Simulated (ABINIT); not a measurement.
# RbCl (Pm-3m): a self-consistent loop beyond G0W0, cycle by cycle, part 2 of 2

Wanted: G0W0 and self-consistent gaps of RbCl (Pm-3m), with the cost of the cycles.

ABINIT 10.8.3; LDA and many-body steps on it, plane waves. Known limits of the many-body steps: not at the basis limit; no spin-orbit coupling; coarse k mesh.

So far. Step 17 (QSGW, cycle 5): Against the cycle before, the gap moves by −0.067 eV.

**20. QSGW, cycle 6**

This step: QSGW on LDA, plane waves, norm-conserving pseudopotentials.

File run.abi:

```
acell 3*1.0 Angstrom
rprim 
  3.935970510000 0.000000000000 0.000000000000
  0.000000000000 3.935970510000 0.000000000000
  0.000000000000 0.000000000000 3.935970510000
ntypat 2
znucl 37 17
natom 2
typat 1 2
xred 
  0.000000000000 0.000000000000 0.000000000000
  0.500000000000 0.500000000000 0.500000000000
pp_dirpath "pseudos"
pseudos "Rb.upf, Cl.upf"
ecut 24
ngkpt 2 2 2
nshiftk 1
shiftk 0 0 0
kptopt 1
chksymbreak 0
istwfk *1
occopt 1
irdwfk 1
optdriver 4
nband 33
gwcalctyp 28
ecutsigx 24
symsigma 0
nkptgw 4
kptgw 
  0.0000000000 0.0000000000 0.0000000000
  0.5000000000 0.0000000000 0.0000000000
  0.5000000000 0.5000000000 0.0000000000
  0.5000000000 0.5000000000 0.5000000000
bdgw 
  1 14
  1 14
  1 14
  1 14
ecuteps 3.2
irdscr 1
ppmodel 1
irdqps 1
rhoqpmix 0.3
indata_prefix "in"
outdata_prefix "out"
tmpdata_prefix "tmp"
```

Started as:

```bash
OMP_NUM_THREADS=1 mpirun -n 4 abinit run.abi > log
```

Run time: 4.5 s. Hardware: 4 MPI ranks of Arm Neoverse V1, shared host; peak memory 0.55 GiB.

Numbers from this step:

* quasiparticle gap on the mesh: 8.380 eV
* gap of the density functional on the mesh: 4.523 eV
* k of the valence top: 0.5, 0.5, 0
* k of the conduction bottom: 0, 0, 0
* least direct quasiparticle gap on the computed points: 8.468 eV

Against the cycle before, the gap moves by −0.021 eV.

**21. Screening, 2×2×2 mesh, 33 bands, screening to 87.1 eV**

This step: RPA screening on LDA, plane waves, norm-conserving pseudopotentials.

Edit run.abi of step 20 so:

```diff
@@ -23,23 +23,13 @@
 irdwfk 1
-optdriver 4
+optdriver 3
 nband 33
+ecuteps 3.2
+inclvkb 2
+awtr 1
+symchi 1
 gwcalctyp 28
-ecutsigx 24
-symsigma 0
-nkptgw 4
-kptgw 
-  0.0000000000 0.0000000000 0.0000000000
-  0.5000000000 0.0000000000 0.0000000000
-  0.5000000000 0.5000000000 0.0000000000
-  0.5000000000 0.5000000000 0.5000000000
-bdgw 
-  1 14
-  1 14
-  1 14
-  1 14
-ecuteps 3.2
-irdscr 1
-ppmodel 1
-irdqps 1
-rhoqpmix 0.3
+mbpt_sciss 4.105 eV
+nqptdm 1
+qptdm 
+  0 0 0
 indata_prefix "in"
```

Run time: 2.5 s. Hardware: 4 MPI ranks; peak memory 0.09 GiB; 9.7 s of CPU time.

This step gave:

| Item | Value |
| --- | --- |
| ε∞ with local fields, on this mesh, along the program's q direction | 2.466 |
| the same without local fields | 2.762 |
| plasma frequency | 19.02 eV |
| plane waves in the screening matrix | 93 |

This screening uses the functional's bands under a rigid shift, the mean opening of the cycle before.

**22. Screening, 2×2×2 mesh, 33 bands, screening to 87.1 eV**

This step: RPA screening on LDA from quasiparticle energies and orbitals, plane waves, norm-conserving pseudopotentials.

Edit run.abi of step 21 so:

```diff
@@ -29,7 +29,9 @@
 symchi 1
+irdqps 1
 gwcalctyp 28
-mbpt_sciss 4.105 eV
-nqptdm 1
+nqptdm 3
 qptdm 
-  0 0 0
+  0.5000000000 0.0000000000 0.0000000000
+  0.5000000000 0.5000000000 0.0000000000
+  0.5000000000 0.5000000000 0.5000000000
 indata_prefix "in"
```

File mrgscr.stdin:

```
2
merged
q0_SCR
out_SCR
1
```

Started as:

```bash
OMP_NUM_THREADS=1 mpirun -n 4 abinit run.abi > log; mrgscr < mrgscr.stdin
```

Elapsed: 2.5 s, on 4 MPI ranks; peak memory 0.08 GiB.

Numbers from this step:

- plasma frequency: 19.02 eV
- plane waves in the screening matrix: 93

This screening reads the quasiparticle levels of the cycle before.

**23. QSGW, cycle 7**

This step: QSGW on LDA, plane waves, norm-conserving pseudopotentials.

Edit run.abi of step 22 so:

```diff
@@ -23,12 +23,10 @@
 irdwfk 1
-optdriver 3
+optdriver 4
 nband 33
-ecuteps 3.2
-inclvkb 2
-awtr 1
-symchi 1
-irdqps 1
 gwcalctyp 28
-nqptdm 3
-qptdm 
+ecutsigx 24
+symsigma 0
+nkptgw 4
+kptgw 
+  0.0000000000 0.0000000000 0.0000000000
   0.5000000000 0.0000000000 0.0000000000
@@ -36,2 +34,12 @@
   0.5000000000 0.5000000000 0.5000000000
+bdgw 
+  1 14
+  1 14
+  1 14
+  1 14
+ecuteps 3.2
+irdscr 1
+ppmodel 1
+irdqps 1
+rhoqpmix 0.3
 indata_prefix "in"
```

Started as:

```bash
OMP_NUM_THREADS=1 mpirun -n 4 abinit run.abi > log
```

Wall time 4.3 s (4 MPI ranks); peak memory 0.55 GiB; 17 s of CPU time.

Numbers from this step:

```
quasiparticle gap on the mesh                         : 8.365 eV
gap of the density functional on the mesh             : 4.523 eV
k of the valence top                                  : 0.5, 0.5, 0
k of the conduction bottom                            : 0, 0, 0
least direct quasiparticle gap on the computed points : 8.454 eV
```

Against the cycle before, the gap moves by −0.015 eV.

**24. The runs together**

Times are wall times on 4 MPI ranks of Arm Neoverse V1, shared host, good to a factor of about two. A run's time includes the screening step that it read.

```
          run   mesh  bands  screening cutoff (eV)  DFT gap (eV)  gap on the mesh (eV)  direct (eV)  ε∞ used   time
         G0W0  2×2×2     33                   87.1         4.523                 7.260        7.352     3.13  5.4 s
QSGW, cycle 1  2×2×2     33                   87.1         4.523                 7.799        7.882     3.13    7 s
QSGW, cycle 2  2×2×2     33                   87.1         4.523                 8.409        8.492     2.52  9.3 s
QSGW, cycle 3  2×2×2     33                   87.1         4.523                 8.501        8.584     2.46  9.4 s
QSGW, cycle 4  2×2×2     33                   87.1         4.523                 8.468        8.500     2.45  9.5 s
QSGW, cycle 5  2×2×2     33                   87.1         4.523                 8.401        8.483     2.46  9.3 s
QSGW, cycle 6  2×2×2     33                   87.1         4.523                 8.380        8.468     2.46  9.5 s
QSGW, cycle 7  2×2×2     33                   87.1         4.523                 8.365        8.454     2.47  9.3 s
```

**25. Results**

```
G0W0          : 7.260 eV
QSGW, cycle 1 : 7.799 eV
QSGW, cycle 2 : 8.409 eV
QSGW, cycle 3 : 8.501 eV
QSGW, cycle 4 : 8.468 eV
QSGW, cycle 5 : 8.401 eV
QSGW, cycle 6 : 8.380 eV
QSGW, cycle 7 : 8.365 eV
known limits  : not at the basis limit; no spin-orbit coupling; coarse k mesh
```

In words: Only the bands that the input lists are updated; the others, empty or deep, keep the functional's energies or take a rigid shift. QSGW ends at 8.37 eV, +1.11 eV from G0W0, after 7 cycles that took 61 s beside the first screening; the last moved the gap by 0.015 eV. Bands and cutoff are finite, so the gap is not at the basis limit. The miss can reach some tenths of an eV and take either sign; the mesh is an error of its own. The 2×2×2 mesh is coarse for this cell, which bears on the long-range parts of exchange and screening. In the updated screening the q = 0 part is built from Kohn-Sham bands under a rigid shift, the other q from the quasiparticle levels. The many-body steps are scalar-relativistic: spin-orbit coupling is not in them.

[Paths, hosts, dates, memory and timing lines, banners, echoed tables and standing remarks are left out of the program output.]

[Logs are printed without paths, hosts, clocks, repeated set-up lines and the standing remarks that a program may print on its own settings, such as how far it seeks lower states.]

[Runs of the session that timed out or met a known fault of the program may be left out.]

[Hosts, paths, dates, database ids (printed as entryN), source tags and the programs' standing remarks are cut or masked in the printed files.]

[G0W0 gaps are taken among the corrected bands and points alone; a level outside them can change the order at an edge.]

[Where the unnamed code stands beside ABINIT at settings called matched, ABINIT's density can come from a denser mesh and the files from another edition; pairs whose starting gaps differed by over 0.03 eV were left out, so agreement reads better than it is.]
